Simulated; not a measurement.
# Ge3N4 (I-43d): G0W0 under other settings

Aim: change settings of a G0W0 run on Ge3N4 (I-43d) and see what moves.

Program: an electronic-structure code. Level of theory: G0W0 on PBEsol, plane waves, PAW. Results are calculated unless marked as measured.

## Step 1: Set-up

Symmetry: I-43d, No. 220, cubic system. The conventional cell has a = 6.865 Å, b = 6.865 Å, c = 6.865 Å, α = 90.00°, β = 90.00°, γ = 90.00°. Nearest to Ge lie 4 N at 1.86 Å. N has 3 Ge at 1.86 Å nearest. Farther neighbours and most contacts between anions are not listed.

Coordinates:

```xyz
14
Lattice="-3.4326 3.4326 3.4326 3.4326 -3.4326 3.4326 3.4326 3.4326 -3.4326" Properties=species:S:1:pos:R:3 pbc="T T T"
Ge    2.5744    3.4326   -1.7163
Ge   -1.7163    2.5744    3.4326
Ge    0.8582    3.4326    1.7163
Ge    1.7163    0.8582    3.4326
Ge    3.4326   -1.7163    2.5744
Ge    3.4326    1.7163    0.8581
N     1.9058    1.9058    1.9058
N     0.1895   -0.1895    3.2431
N     1.5268    4.9594   -1.5268
N     3.2431    0.1895   -0.1895
N    -1.5268    1.5268    4.9594
N     0.1895    0.1895    0.1895
N     4.9594   -1.5268    1.5268
N    -0.1895    3.2431    0.1895
```

The cell and positions come from the Crystallography Open Database and are kept as given unless a step says otherwise. This is not the form that Ge3N4 usually takes at ambient conditions. The default PAW set here is soft_2. Its files were made with PBE.

## Step 2: The base run: 2×2×2 mesh, 345 empty bands, screening to 96 eV

G0W0 replaces the xc potential by the self-energy, built once from these orbitals. Only a window of levels is corrected, while the sums run over the empty bands that the input names.

Input file input.yaml:

```yaml
crystal:
  lattice:
    - [-3.4326, 3.4326, 3.4326]
    - [3.4326, -3.4326, 3.4326]
    - [3.4326, 3.4326, -3.4326]
  atoms:
    - { symbol: Ge, position: [0.25, 0.125, 0.875] }
    - { symbol: Ge, position: [0.875, 0.25, 0.125] }
    - { symbol: Ge, position: [0.75, 0.375, 0.625] }
    - { symbol: Ge, position: [0.625, 0.75, 0.375] }
    - { symbol: Ge, position: [0.125, 0.875, 0.25] }
    - { symbol: Ge, position: [0.375, 0.625, 0.75] }
    - { symbol: "N", position: [0.5552, 0.5552, 0.5552] }
    - { symbol: "N", position: [0.4448, 0.5, 0.0] }
    - { symbol: "N", position: [0.5, 0.0, 0.9448] }
    - { symbol: "N", position: [0.0, 0.4448, 0.5] }
    - { symbol: "N", position: [0.9448, 0.5, 0.0] }
    - { symbol: "N", position: [0.0552, 0.0552, 0.0552] }
    - { symbol: "N", position: [0.0, 0.9448, 0.5] }
    - { symbol: "N", position: [0.5, 0.0, 0.4448] }
kpoints:
  mp_grid: { grid: [2, 2, 2] }
hamiltonian:
  xc: pbesol
scf:
  occupations: { method: fixed }
gw:
  n_empty_bands: 345
  ecut_chi: 96
  qp_bands: [v4, c4]
  qp_kpoints: band_edges
  screening: { model: contour_deformation }
```

The run is started by

```sh
> dft run input.yaml --threads 3 --pin off --max-ram 92160MiB --backend cuda --events-out ev --progress --plain --runs-dir out --devices 1 --max-vram 13GiB
```

Numbers of over 12 decimals in the logs are rounded to 6 here.

Log:

```text
GPUs: using 1 of 1 available (devices: 1).
Engine: dft, x86_64-unknown-linux-gnu
Pseudopotentials: kind: paw
Pseudopotential: Ge, paw, valence charge 14, recommended cutoff 420 eV (normal), Ge.paw
Pseudopotential: N, paw, valence charge 5, recommended cutoff 420 eV (normal), N.paw
Functional definition: PBEsol
  exchange = pbesol_x
  correlation = pbesol_c
device memory: the entry about to start is reckoned to put 3.7 GiB on a device that reports 37.5 GiB free (of which the cap on the GPU budget leaves the run 13.0 GiB)
GPU FFT provider: cuFFT
GPU libraries: cuBLAS 13.8.2, cuFFT 12.4.0, cuSOLVER 12.3.4
Crystal: 14 atoms, lattice volume = 161.782 Å³
Basis set: ecut = 420 eV, 3103 PW (Γ)
Bands: 76, of which v1, the nominal top of the filled ones, is band 62 counted from 1 (61 counted from 0)
Symmetry: 24 space group operations
Space group: I-43d (ITA 220), of the structure as read, at distance tolerance 5.4e-5 Å
k-points: 3 of 8
Non-local potential: Ge, projectors of the file, l = 0: 2, l = 1: 2, l = 2: 3, l = 3: 1
Non-local potential: N, projectors of the file, l = 0: 2, l = 1: 2, l = 2: 1
PAW form: soft (Blöchl's): semilocal exchange-correlation on the pseudo side does not see the compensation charge
PAW frozen core: Ge, regenerated for the run's functional, and the local potential with it (the file was generated under x = pbe(κ = 0.804, μ = 0.219515), c = pbe(β = 0.066725))
PAW frozen core: N, regenerated for the run's functional, and the local potential with it (the file was generated under x = pbe(κ = 0.804, μ = 0.219515), c = pbe(β = 0.066725))
PAW one-centre angular grid: Ge, 590 points (default); XC on 64 Gauss nodes
PAW one-centre angular grid: N, 110 points (default); XC on 64 Gauss nodes
Initial density: superposition of atomic densities (neutral atoms: chi_scale 0, normalization atom), corrected by the library's trained network
Initial wavefunctions: pseudopotential atomic-orbital guess
GPU buffer pool allocated for 64000 grid points (all kernels)
GPU transforms: local potential and band sums: pruned to the plane-wave sphere, on 40×40×40
Functional: x = pbesol(κ = 0.804, μ = 0.123457), c = pbesol(β = 0.046)
SCF iter   1: F=—  HF=-28550.039282 eV  |F-HF|=—  |Δ(HF+E_count)|=         —  Δρ=1.01e-2  dr2=1.55e-1  ethr=1.77e-3  ⟨swp⟩=5.0  Hψ=761  notcnv=0  defer=30
preconditioner: auto → Resta (q_TF=auto, 2.610 Å⁻¹)  ε∞=3.4  [insulator: Δε(μ)=1.527 eV  Ē_g=21.120 eV  n_scr=54 (ndim 8)  ℏωp=32.5 eV  f_vac=0.001  ε∞_Penn≈3.4]
SCF iter   2: F=—  HF=-28549.988689 eV  |F-HF|=—  |Δ(HF+E_count)|=   5.06e-2  Δρ=1.40e-3  dr2=2.58e-3  ethr=1.25e-4  ⟨swp⟩=2.0  Hψ=347  notcnv=0  defer=30
SCF iter   3: F=—  HF=-28549.988181 eV  |F-HF|=—  |Δ(HF+E_count)|=   5.08e-4  Δρ=6.93e-4  dr2=5.81e-4  ethr=2.08e-6  ⟨swp⟩=2.0  Hψ=407  notcnv=0  defer=30
[...]
NSCF: frozen V_eff on 3 k-points
G₀W₀ screening: q 1/3
[... further progress lines ...]
device memory: the entry about to start is reckoned to put 1.1 GiB on a device that reports 48.3 GiB free (of which the cap on the GPU budget leaves the run 13.0 GiB)
NSCF: frozen V_eff on 1 k-points
SCF converged after 6 iterations
Free energy (F): -28549.988277 eV
Harris-Foulkes:  -28549.988277 eV  (|F-HF|=3.46e-8)
Internal energy: -28549.988277 eV  (E = F + TS)
E sigma→0 (E₀):  -28549.988277 eV
Fermi energy:    9.891212 eV
--- Per-component energies (eV) ---
  E_band       = -682.963594
  E_kinetic    = 1717.238238
  E_local      = -15103.272645  (includes V_loc(G=0)·N_el)
  E_nonlocal   = 2916.732973
  E_hartree    = 6429.667188
  E_xc         = -920.643898
  E_vxc        = -990.914809  (∫ρ·V_xc dr)
  E_paw        = -12884.506493  (= ΣΔE_a)
  E_vpaw       = -2082.067551  (= ΣTr[D̂ρ^β])
  E_aug_tail   = 0.001758  (compensation charges beyond the density's cutoff)
  E_ewald      = -10710.937807
  E_core_change = 5.732408  (= ΣΔE_core)
  E_smearing   = -0.000000  (= −TS)
  E_closure    = -0.000000  (closes the sum)
  Σ components = -28549.988277   (vs F -28549.988277, Δ=0.00e0)
--- Band table (eV) ---
  k-point 0: bands = [... 58 lower, 9.8216, 9.8216, 9.8216, 9.8581, 11.4799, 12.8147, 12.8147, 12.8147, ... 10 higher]
  k-point 1: bands = [... 58 lower, 8.8744, 8.8744, 9.8912, 9.8912, 13.5701, 13.5701, 14.2564, 14.2564, ... 10 higher]
  k-point 2: bands = [... 58 lower, 8.3771, 8.3771, 8.7360, 8.7360, 14.8988, 14.8988, 14.8988, 14.8988, ... 10 higher]
--- G₀W₀: contour deformation, 6 samples at zero and on the imaginary axis and 1 off it, 8 q-points, 345 empty bands' worth ---
  eigenvalues of the whole cell's RPA ε∞ on this k-mesh (on a slab, of 1 + 4πα/V) = 7.9042, 7.9042, 7.9042; static W/v taken at q = 0 is 0.126515
  bands read: the sum over 407 bands ends inside a degenerate multiplet in 2 slots, whose members it reads at an even weight; the widest, k=2: bands 407 to 410 (counted from 1) at 1/4 each
  gw.qp_kpoints: band_edges: 3 of 3 stored k-points solved, in 1 pass; an edge of the gap read off the rows below is read off those points alone
    ik  band        ε_KS         Σx   Σc(E_QP)       V_xc       Z   E_QP_lin       E_QP  E_QP is
     0    59      9.8216   -22.3346     3.7884   -18.2164  0.7427     9.4887     9.4918  root
     0    60      9.8216   -22.3346     3.7884   -18.2164  0.7427     9.4887     9.4918  root
     0    61      9.8216   -22.3346     3.7884   -18.2164  0.7427     9.4887     9.4918  root
     0    62      9.8581   -22.3422     4.0545   -17.9181  0.7398     9.4844     9.4885  root
     0    63     11.4799   -12.8574    -4.1126   -17.8610  0.7762    12.4010    12.3709  root
     0    64     12.8147   -10.9086    -4.2958   -16.0273  0.7829    13.6627    13.6377  root
     0    65     12.8147   -10.9086    -4.2958   -16.0273  0.7829    13.6627    13.6377  root
     0    66     12.8147   -10.9086    -4.2958   -16.0273  0.7829    13.6627    13.6377  root
[...]
2    63     14.8988    -8.1285    -4.6784   -13.4496  0.7851    15.5555    15.5415  root
     2    64     14.8988    -8.1285    -4.6784   -13.4496  0.7851    15.5555    15.5415  root
     2    65     14.8988    -8.1285    -4.6784   -13.4496  0.7851    15.5555    15.5415  root
     2    66     14.8988    -8.1285    -4.6784   -13.4496  0.7851    15.5555    15.5415  root
```

Run time: 9.2 s. Hardware: 1 × NVIDIA H100 80GB HBM3 (shared by 6 runs) with 3 threads of AMD EPYC 7R13 (Zen 3), shared host; peak memory 1.2 GiB; 12 s of CPU time.

This step gave:

```
bands summed                                 : 407
RPA ε∞ on this mesh (eigenvalues)            : 7.904, 7.904, 7.904
plane waves in the screening matrix          : 369
q-points in the mesh                         : 8
G0W0 gap on the mesh                         : 2.821 eV
k of the valence top                         : 0, 0, -0.5
k of the conduction bottom                   : 0, 0, 0
starting gap on the mesh                     : 1.589 eV
Z at the valence top                         : 0.7414
Z at the conduction bottom                   : 0.7762
least direct G0W0 gap on the computed points : 2.879 eV
```

The gap on the mesh goes from 1.59 eV to 2.82 eV, a correction of +1.23 eV. Between the two edge states, bare exchange in place of the xc potential would open the gap by 9.25 eV, and correlation takes back 8.02 eV.

## Step 3: Variant: coarser q mesh

input.yaml, as its differences from that of step 2:

```diff
@@ -27,4 +27,4 @@
 gw:
-  n_empty_bands: 345
-  ecut_chi: 96
+  n_empty_bands: 367
+  ecut_chi: 100
   qp_bands: [v4, c4]
@@ -32 +32,2 @@
   screening: { model: contour_deformation }
+  q_mesh: [1, 1, 1]
```

Log:

```text
GPUs: using 1 of 1 available (devices: 1).
[...]
GPU FFT provider: cuFFT
GPU libraries: cuBLAS 13.8.2, cuFFT 12.4.0, cuSOLVER 12.3.4
Crystal: 14 atoms, lattice volume = 161.782 Å³
Basis set: ecut = 420 eV, 3103 PW (Γ)
Bands: 76, of which v1, the nominal top of the filled ones, is band 62 counted from 1 (61 counted from 0)
[... 1 set-up line as in the run before ...]
[...]
k-points: 3 of 8
[...]
GPU buffer pool allocated for 64000 grid points (all kernels)
[...]
SCF iter   1: F=—  HF=-28550.039282 eV  |F-HF|=—  |Δ(HF+E_count)|=         —  Δρ=1.01e-2  dr2=1.55e-1  ethr=1.77e-3  ⟨swp⟩=5.0  Hψ=761  notcnv=0  defer=30
[...]
SCF iter   6: F=-28549.988277 eV  HF=-28549.988277 eV  |F-HF|=3.46e-8  |Δ(HF+E_count)|=   2.49e-6  Δρ=8.49e-6  dr2=8.67e-8  ethr=8.06e-11  ⟨swp⟩=7.7  Hψ=923  notcnv=0
SCF 1 converged in 6 iterations: F = -28549.988277 eV  dr2 = 8.67e-8
[...]
NSCF: frozen V_eff on 3 k-points
[...]
G₀W₀ screening: q 1/1
[... further progress lines ...]
[...]
SCF converged after 6 iterations
Free energy (F): -28549.988277 eV
[...]
Internal energy: -28549.988277 eV  (E = F + TS)
E sigma→0 (E₀):  -28549.988277 eV
Fermi energy:    9.891212 eV
[...]
--- Band table (eV) ---
  k-point 0: bands = [... 58 lower, 9.8216, 9.8216, 9.8216, 9.8581, 11.4799, 12.8147, 12.8147, 12.8147, ... 10 higher]
  k-point 1: bands = [... 58 lower, 8.8744, 8.8744, 9.8912, 9.8912, 13.5701, 13.5701, 14.2564, 14.2564, ... 10 higher]
  k-point 2: bands = [... 58 lower, 8.3771, 8.3771, 8.7360, 8.7360, 14.8988, 14.8988, 14.8988, 14.8988, ... 10 higher]
[...]
0    59      9.8216   -23.2032     4.5874   -18.2164  0.7105     9.4145     9.4223  root
     0    60      9.8216   -23.2032     4.5874   -18.2164  0.7105     9.4145     9.4223  root
     0    61      9.8216   -23.2032     4.5874   -18.2164  0.7105     9.4145     9.4223  root
     0    62      9.8581   -23.1290     4.7882   -17.9181  0.7076     9.4265     9.4353  root
     0    63     11.4799   -11.7980    -5.2570   -17.8610  0.7337    12.3272    12.2859  root
     0    64     12.8147    -9.9936    -5.2953   -16.0273  0.7399    13.5865    13.5531  root
     0    65     12.8147    -9.9936    -5.2953   -16.0273  0.7399    13.5865    13.5531  root
     0    66     12.8147    -9.9936    -5.2953   -16.0273  0.7399    13.5865    13.5531  root
[...]
2    63     14.8988    -7.6436    -5.3037   -13.4496  0.7493    15.4143    15.4010  root
     2    64     14.8988    -7.6436    -5.3037   -13.4496  0.7493    15.4143    15.4010  root
     2    65     14.8988    -7.6436    -5.3037   -13.4496  0.7493    15.4143    15.4010  root
     2    66     14.8988    -7.6436    -5.3037   -13.4496  0.7493    15.4143    15.4010  root
```

Run time: 7.5 s. Hardware: 1 × NVIDIA H100 80GB HBM3 (shared by 6 runs) with 3 threads; peak memory 1.1 GiB; 11 s of CPU time.

Against the base:

```csv
setting,base,variant
empty bands,345,367
screening cutoff (eV),96,100
q mesh,-,"[1, 1, 1]"
```

```csv
quantity,variant,base
starting gap on the mesh,1.589,1.589
G0W0 gap on the mesh,2.788,2.821
least direct G0W0 gap on the computed points,2.851,2.879
Z at the valence top,0.710,0.741
Z at the conduction bottom,0.734,0.776
```

## Step 4: Variant: fewer bands

input.yaml, as its differences from that of step 3:

```diff
@@ -27,4 +27,4 @@
 gw:
-  n_empty_bands: 367
-  ecut_chi: 100
+  n_empty_bands: 73
+  ecut_chi: 60
   qp_bands: [v4, c4]
@@ -32,2 +32 @@
   screening: { model: contour_deformation }
-  q_mesh: [1, 1, 1]
```

Log:

```text
GPUs: using 1 of 1 available (devices: 1).
[...]
GPU FFT provider: cuFFT
GPU libraries: cuBLAS 13.8.2, cuFFT 12.4.0, cuSOLVER 12.3.4
Crystal: 14 atoms, lattice volume = 161.782 Å³
Basis set: ecut = 420 eV, 3103 PW (Γ)
Bands: 76, of which v1, the nominal top of the filled ones, is band 62 counted from 1 (61 counted from 0)
[... 1 set-up line as in the run before ...]
[...]
k-points: 3 of 8
[...]
GPU buffer pool allocated for 64000 grid points (all kernels)
[...]
SCF iter   1: F=—  HF=-28550.039282 eV  |F-HF|=—  |Δ(HF+E_count)|=         —  Δρ=1.01e-2  dr2=1.55e-1  ethr=1.77e-3  ⟨swp⟩=5.0  Hψ=761  notcnv=0  defer=30
[...]
SCF iter   6: F=-28549.988277 eV  HF=-28549.988277 eV  |F-HF|=3.46e-8  |Δ(HF+E_count)|=   2.49e-6  Δρ=8.49e-6  dr2=8.67e-8  ethr=8.06e-11  ⟨swp⟩=7.7  Hψ=923  notcnv=0
SCF 1 converged in 6 iterations: F = -28549.988277 eV  dr2 = 8.67e-8
[...]
G₀W₀ screening: q 1/3
[... further progress lines ...]
[...]
SCF converged after 6 iterations
Free energy (F): -28549.988277 eV
[...]
Internal energy: -28549.988277 eV  (E = F + TS)
E sigma→0 (E₀):  -28549.988277 eV
Fermi energy:    9.891212 eV
[...]
--- Band table (eV) ---
  k-point 0: bands = [... 58 lower, 9.8216, 9.8216, 9.8216, 9.8581, 11.4799, 12.8147, 12.8147, 12.8147, ... 10 higher]
  k-point 1: bands = [... 58 lower, 8.8744, 8.8744, 9.8912, 9.8912, 13.5701, 13.5701, 14.2564, 14.2564, ... 10 higher]
  k-point 2: bands = [... 58 lower, 8.3771, 8.3771, 8.7360, 8.7360, 14.8988, 14.8988, 14.8988, 14.8988, ... 10 higher]
[...]
`?` marks the rows in doubt; gw_qp.tsv's column doubts and the gw_qp event give each row's grounds
[...]
0    59      9.8216   -22.3346     4.3704   -18.2164  0.7477    10.0723    10.0738  root
     0    60      9.8216   -22.3346     4.3704   -18.2164  0.7477    10.0723    10.0738  root
     0    61      9.8216   -22.3346     4.3704   -18.2164  0.7477    10.0723    10.0738  root
     0    62      9.8581   -22.3422     4.6159   -17.9181  0.7446    10.0489    10.0498  root
     0    63     11.4799   -12.8574    -3.6928   -17.8610  0.7827    12.9078    12.7907  root ?
     0    64     12.8147   -10.9086    -3.7884   -16.0273  0.7877    14.2731    14.1450  root ?
     0    65     12.8147   -10.9086    -3.7884   -16.0273  0.7877    14.2731    14.1450  root ?
     0    66     12.8147   -10.9086    -3.7884   -16.0273  0.7877    14.2731    14.1450  root ?
     1    59      8.8744   -21.6127     4.3993   -17.3167  0.7438     8.9775     8.9778  root
     1    60      8.8744   -21.6127     4.3993   -17.3167  0.7438     8.9775     8.9778  root
     1    61      9.8912   -22.3648     4.4841   -18.1172  0.7464    10.1264    10.1277  root
     1    62      9.8912   -22.3648     4.4841   -18.1172  0.7464    10.1264    10.1277  root
     1    63     13.5701   -11.9127    -3.6572   -17.3946  0.7783    15.2119    15.3948  root ?
     1    64     13.5701   -11.9127    -3.6572   -17.3946  0.7783    15.2119    15.3948  root ?
     1    65     14.2564   -10.4789    -3.6890   -15.9387  0.7836    15.8337    16.0273  root ?
     1    66     14.2564   -10.4789    -3.6890   -15.9387  0.7836    15.8337    16.0273  root ?
[...]
2    63     14.8988    -8.1285    -4.1282   -13.4496  0.7888    16.1746    16.0917  root
     2    64     14.8988    -8.1285    -4.1282   -13.4496  0.7888    16.1746    16.0917  root
     2    65     14.8988    -8.1285    -4.1282   -13.4496  0.7888    16.1746    16.0917  root
     2    66     14.8988    -8.1285    -4.1282   -13.4496  0.7888    16.1746    16.0917  root
```

It took 8.1 s on 1 × NVIDIA H100 80GB HBM3 (shared by 6 runs) with 3 threads; peak memory 1.1 GiB.

Against the base:

```csv
setting,base,variant
empty bands,345,73
screening cutoff (eV),96,60
```

```csv
quantity,variant,base
starting gap on the mesh,1.589,1.589
G0W0 gap on the mesh,2.663,2.821
least direct G0W0 gap on the computed points,2.717,2.879
Z at the valence top,0.746,0.741
Z at the conduction bottom,0.783,0.776
```

## Step 5: Outcome

```
base           : 2.82 eV, 9.2 s
coarser q mesh : 2.79 eV, 7.5 s
fewer bands    : 2.66 eV, 8.1 s
```

Coarser q mesh: the gap moves by −0.03 eV; such settings are too crude to quote. The variant differs from the base in empty bands, screening cutoff and q mesh together, so the change can't be laid to one of them. Fewer bands: the gap moves by −0.16 eV; such settings are too crude to quote. The variant differs from the base in empty bands and screening cutoff together, so the change can't be laid to one of them. All runs here use a coarse mesh and modest cutoffs; they test settings and are not final values. The 2×2×2 mesh is coarse for this cell (its supercell is 12 Å along the shortest edge). The RPA ε∞ on it, from the PBEsol start, is 7.90; such meshes misread the long-range screening, most where the gap is narrow. The many-body steps are scalar-relativistic: spin-orbit coupling is not in them.

[Paths, hosts, dates, memory and timing lines, banners, echoed tables and standing remarks are left out of the program output.]

[Logs are printed without paths, hosts, clocks, repeated set-up lines and the standing remarks that a program may print on its own settings, such as how far it seeks lower states.]

[Runs of the session that timed out or met a known fault of the program may be left out.]

[Cells called generated may have been cut or substituted from an entry of the Crystallography Open Database or the Materials Project.]

[Hosts, paths, dates, database ids (printed as entryN), source tags and the programs' standing remarks are cut or masked in the printed files.]
